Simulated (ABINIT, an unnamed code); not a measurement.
**How the form of the self-energy moves the gap of LiBr (P6_3mc)**

How much does the gap of LiBr (P6_3mc) depend on the approximation to the self-energy?

Method: LDA and many-body steps on it, plane waves, in ABINIT 10.8.3.

Most raw output is cut from this account.

### 1. Starting point

The structure is hexagonal, space group P6_3mc (No. 186). The conventional cell has a = 4.140 Å, b = 4.140 Å, c = 6.693 Å, α = 90.00°, β = 90.00°, γ = 120.00°. Li has 4 Br at 2.52 to 2.54 Å nearest. Nearest to Br lie 4 Li at 2.52 to 2.54 Å. Farther neighbours and most contacts between anions are not listed.

The cell and positions are those that the Materials Project relaxed with its own functionals (PBE, PBE+U or r2SCAN), kept fixed. This is not the form that LiBr usually takes at ambient conditions.

### 2. Empty states on the mesh, 3×3×2 mesh, 187 bands

This step: ABINIT 10.8.3; DFT, LDA, plane waves, norm-conserving pseudopotentials.

The sums over transitions need many empty states on a uniform mesh; this step solves for them.

run.abi

```
acell 3*1.0 Angstrom
rprim 
  4.139870978409 -0.000000000002 0.000000000000
  -2.069935489203 3.585233435693 0.000000000000
  0.000000000000 0.000000000000 6.693291490000
ntypat 2
znucl 3 35
natom 4
typat 1 1 2 2
xred 
  0.666666666667 0.333333333333 0.876875240000
  0.333333333333 0.666666666667 0.376875240000
  0.666666666667 0.333333333333 0.498122760000
  0.333333333333 0.666666666667 0.998122760000
pp_dirpath "pseudos"
pseudos "Li.upf, Br.upf"
ecut 33
ngkpt 3 3 2
nshiftk 1
shiftk 0 0 0
kptopt 1
chksymbreak 0
iscf -2
irdden 1
istwfk *1
nband 187
nbdbuf 16
tolwfr 1e-09
nstep 60
prtvol 0
indata_prefix "in"
outdata_prefix "out"
tmpdata_prefix "tmp"
```

The run is started by

```
$ OMP_NUM_THREADS=1 mpirun -n 4 abinit run.abi > log
```

It took 96 s on 4 MPI ranks of Arm Neoverse V1, shared host; peak memory 0.42 GiB; 6.4 min of CPU time.

This step gave:

```
gap                                                           : 4.634 eV
k of the valence top                                          : 0, 0, 0
k of the conduction bottom                                    : 0, 0, 0
least direct gap                                              : 4.634 eV
k points computed                                             : 6
lowest point of the top converged band, above the valence top : 75.5236 eV
```

On this mesh the gap is 4.634 eV.

The density comes from a self-consistent run that is not shown.

### 3. Screening, 3×3×2 mesh, 75 bands, screening to 114.3 eV

The RPA dielectric matrix is built and inverted for each q.

This step: RPA screening on LDA, plane waves, norm-conserving pseudopotentials.

Changes to run.abi since step 2:

```diff
@@ -22,10 +22,11 @@
 chksymbreak 0
-iscf -2
-irdden 1
 istwfk *1
-nband 187
-nbdbuf 16
-tolwfr 1e-09
-nstep 60
-prtvol 0
+occopt 1
+irdwfk 1
+optdriver 3
+nband 75
+ecuteps 4.2
+inclvkb 2
+awtr 1
+symchi 1
 indata_prefix "in"
```

The job ended after 10 s (4 MPI ranks; peak memory 0.71 GiB; 42 s of CPU time).

This step gave:

| Item | Value |
| --- | --- |
| ε∞ with local fields, on this mesh, along the program's q direction | 2.813 |
| the same without local fields | 3.365 |
| plasma frequency | 16.66 eV |
| plane waves in the screening matrix | 287 |

Local fields lower ε∞ by 16 %. On a Γ-centred mesh this coarse the value itself is usually too large, while a short band sum pulls it down.

### 4. G0W0, Godby-Needs plasmon pole

The self-energy is evaluated for the states that the input lists, and the levels follow from it, in one-shot runs by the linearised quasiparticle equation.

This step: G0W0 on LDA, plane waves, norm-conserving pseudopotentials.

Changes to run.abi since step 3:

```diff
@@ -25,8 +25,15 @@
 irdwfk 1
-optdriver 3
+optdriver 4
 nband 75
+gwcalctyp 0
+ecutsigx 33
+symsigma 1
+nkptgw 1
+kptgw 
+  0.0000000000 0.0000000000 0.0000000000
+bdgw 
+  8 12
 ecuteps 4.2
-inclvkb 2
-awtr 1
-symchi 1
+irdscr 1
+ppmodel 1
 indata_prefix "in"
```

Wall time 4.8 s (4 MPI ranks); peak memory 0.63 GiB; 19 s of CPU time.

Numbers from this step:

```yaml
g0w0_gap_on_the_points_computed: 7.050 eV
starting_gap_on_the_mesh: 4.634 eV
k_of_the_valence_top: 0, 0, 0
k_of_the_conduction_bottom: 0, 0, 0
z_at_the_valence_top: 0.815
z_at_the_conduction_bottom: 0.853
least_direct_g0w0_gap_on_the_computed_points: 7.050 eV
```

The gap on the mesh goes from 4.63 eV to 7.05 eV, a correction of +2.42 eV.

### 5. G0W0, Hybertsen-Louie plasmon pole

Changes to run.abi since step 4:

```diff
@@ -37,3 +37,3 @@
 irdscr 1
-ppmodel 1
+ppmodel 2
 indata_prefix "in"
```

Run time: 4.7 s. Hardware: 4 MPI ranks; peak memory 0.61 GiB.

This step gave:

* G0W0 gap on the points computed: 7.159 eV
* starting gap on the mesh: 4.634 eV
* k of the valence top: 0, 0, 0
* k of the conduction bottom: 0, 0, 0
* Z at the valence top: 0.847
* Z at the conduction bottom: 0.877
* least direct G0W0 gap on the computed points: 7.159 eV

Against G0W0 in ABINIT (3×3×2 mesh, 75 bands, screening to 114.3 eV, Godby-Needs plasmon pole), the gap moves by +0.109 eV.

### 6. G0W0, Engel-Farid plasmon pole

Changes to run.abi since step 5:

```diff
@@ -37,3 +37,3 @@
 irdscr 1
-ppmodel 2
+ppmodel 4
 indata_prefix "in"
```

Run time: 3.9 s. Hardware: 4 MPI ranks; peak memory 0.6 GiB.

Numbers from this step:

```
G0W0 gap on the points computed              : 7.094 eV
starting gap on the mesh                     : 4.634 eV
k of the valence top                         : 0, 0, 0
k of the conduction bottom                   : 0, 0, 0
least direct G0W0 gap on the computed points : 7.094 eV
```

Against G0W0 in ABINIT (3×3×2 mesh, 75 bands, screening to 114.3 eV, Godby-Needs plasmon pole), the gap moves by +0.044 eV.

### 7. One-shot Hartree-Fock

This step: one-shot Hartree-Fock on LDA, plane waves, norm-conserving pseudopotentials.

Changes to run.abi since step 6:

```diff
@@ -26,4 +26,4 @@
 optdriver 4
-nband 75
-gwcalctyp 0
+nband 14
+gwcalctyp 5
 ecutsigx 33
@@ -35,5 +35,4 @@
   8 12
-ecuteps 4.2
-irdscr 1
-ppmodel 4
+ixc_sigma 40
+fftgw 31
 indata_prefix "in"
```

Run time: 2.3 s. Hardware: 4 MPI ranks; peak memory 0.14 GiB; 9.1 s of CPU time.

This step gave:

- quasiparticle gap on the points computed: 12.43 eV
- starting gap on the mesh: 4.634 eV
- k of the valence top: 0, 0, 0
- k of the conduction bottom: 0, 0, 0
- least direct quasiparticle gap on the computed points: 12.43 eV

Against G0W0 in ABINIT (3×3×2 mesh, 75 bands, screening to 114.3 eV, Godby-Needs plasmon pole), the gap moves by +5.379 eV.

### 8. Screening, 3×3×2 mesh, 75 bands, screening to 114.3 eV

This step: RPA screening on LDA, plane waves, norm-conserving pseudopotentials.

Changes to run.abi since step 7:

```diff
@@ -25,14 +25,14 @@
 irdwfk 1
-optdriver 4
-nband 14
-gwcalctyp 5
-ecutsigx 33
-symsigma 1
-nkptgw 1
-kptgw 
-  0.0000000000 0.0000000000 0.0000000000
-bdgw 
-  8 12
-ixc_sigma 40
-fftgw 31
+optdriver 3
+nband 75
+ecuteps 4.2
+inclvkb 2
+awtr 1
+symchi 1
+gwcalctyp 2
+nfreqre 16
+freqremax 40 eV
+nfreqim 8
+spmeth 1
+nomegasf 120
 indata_prefix "in"
```

Wall time 18 s (4 MPI ranks); peak memory 1.2 GiB; 70 s of CPU time.

Numbers from this step:

```
ε∞ with local fields, on this mesh, along the program's q direction : 2.821
the same without local fields                                       : 3.375
plasma frequency                                                    : 16.66 eV
plane waves in the screening matrix                                 : 287
```

### 9. G0W0, contour deformation

This step: G0W0 on LDA, plane waves, norm-conserving pseudopotentials.

Changes to run.abi since step 8:

```diff
@@ -25,14 +25,14 @@
 irdwfk 1
-optdriver 3
+optdriver 4
 nband 75
+gwcalctyp 2
+ecutsigx 33
+symsigma 1
+nkptgw 1
+kptgw 
+  0.0000000000 0.0000000000 0.0000000000
+bdgw 
+  8 12
 ecuteps 4.2
-inclvkb 2
-awtr 1
-symchi 1
-gwcalctyp 2
-nfreqre 16
-freqremax 40 eV
-nfreqim 8
-spmeth 1
-nomegasf 120
+irdscr 1
 indata_prefix "in"
```

Run time: 3.9 s. Hardware: 4 MPI ranks; peak memory 0.88 GiB.

This step gave:

```
G0W0 gap on the points computed              : 7.014 eV
starting gap on the mesh                     : 4.634 eV
k of the valence top                         : 0, 0, 0
k of the conduction bottom                   : 0, 0, 0
least direct G0W0 gap on the computed points : 7.014 eV
```

Against G0W0 in ABINIT (3×3×2 mesh, 75 bands, screening to 114.3 eV, Godby-Needs plasmon pole), the gap moves by −0.036 eV.

### 10. The runs together

Times are wall times on 4 MPI ranks of Arm Neoverse V1, shared host, good to a factor of about two. A run's time includes the screening step that it read.

```
                               run   mesh  bands  screening cutoff (eV)  DFT gap (eV)  gap on the mesh (eV)  direct (eV)  ε∞ used   time
    G0W0, Godby-Needs plasmon pole  3×3×2     75                  114.3         4.634                 7.050        7.050     2.81   15 s
G0W0, Hybertsen-Louie plasmon pole  3×3×2     75                  114.3         4.634                 7.159        7.159     2.81   15 s
    G0W0, Engel-Farid plasmon pole  3×3×2     75                  114.3         4.634                 7.094        7.094     2.81   14 s
             one-shot Hartree-Fock  3×3×2      -                      -         4.634                12.429       12.429        -  2.3 s
         G0W0, contour deformation  3×3×2     75                  114.3         4.634                 7.014        7.014     2.82   22 s
```

### 11. Outcome

```yaml
g0w0_godby_needs_plasmon_pole: 7.050 eV
g0w0_hybertsen_louie_plasmon_pole: 7.159 eV
g0w0_engel_farid_plasmon_pole: 7.094 eV
one_shot_hartree_fock: 12.429 eV
g0w0_contour_deformation: 7.014 eV
known_limits: not at the basis limit; no spin-orbit coupling; coarse k mesh
```

In words: G0W0, Hybertsen-Louie plasmon pole: +0.109 eV against G0W0, Godby-Needs plasmon pole. G0W0, Engel-Farid plasmon pole: +0.044 eV against G0W0, Godby-Needs plasmon pole. One-shot Hartree-Fock: +5.379 eV against G0W0, Godby-Needs plasmon pole. G0W0, contour deformation: −0.036 eV against G0W0, Godby-Needs plasmon pole. Bare exchange alone opens the gap to 12.43 eV; against G0W0, correlation takes back 5.38 eV. Bands and cutoff are finite, so the gap is not at the basis limit. The miss can reach some tenths of an eV and take either sign; the mesh is an error of its own. In the G0W0 runs levels were corrected at 1 k point alone, so a gap called «on the mesh» is the least over those, and an edge elsewhere would be missed. The 3×3×2 mesh is coarse for this cell, which bears on the long-range parts of exchange and screening. The many-body steps are scalar-relativistic: spin-orbit coupling is not in them.

[Paths, hosts, dates, memory and timing lines, banners, echoed tables and standing remarks are left out of the program output.]

[Logs are printed without paths, hosts, clocks, repeated set-up lines and the standing remarks that a program may print on its own settings, such as how far it seeks lower states.]

[Runs of the session that timed out or met a known fault of the program may be left out.]

[Hosts, paths, dates, database ids (printed as entryN), source tags and the programs' standing remarks are cut or masked in the printed files.]

[G0W0 gaps are taken among the corrected bands and points alone; a level outside them can change the order at an edge.]

[Where the unnamed code stands beside ABINIT at settings called matched, ABINIT's density can come from a denser mesh and the files from another edition; pairs whose starting gaps differed by over 0.03 eV were left out, so agreement reads better than it is.]
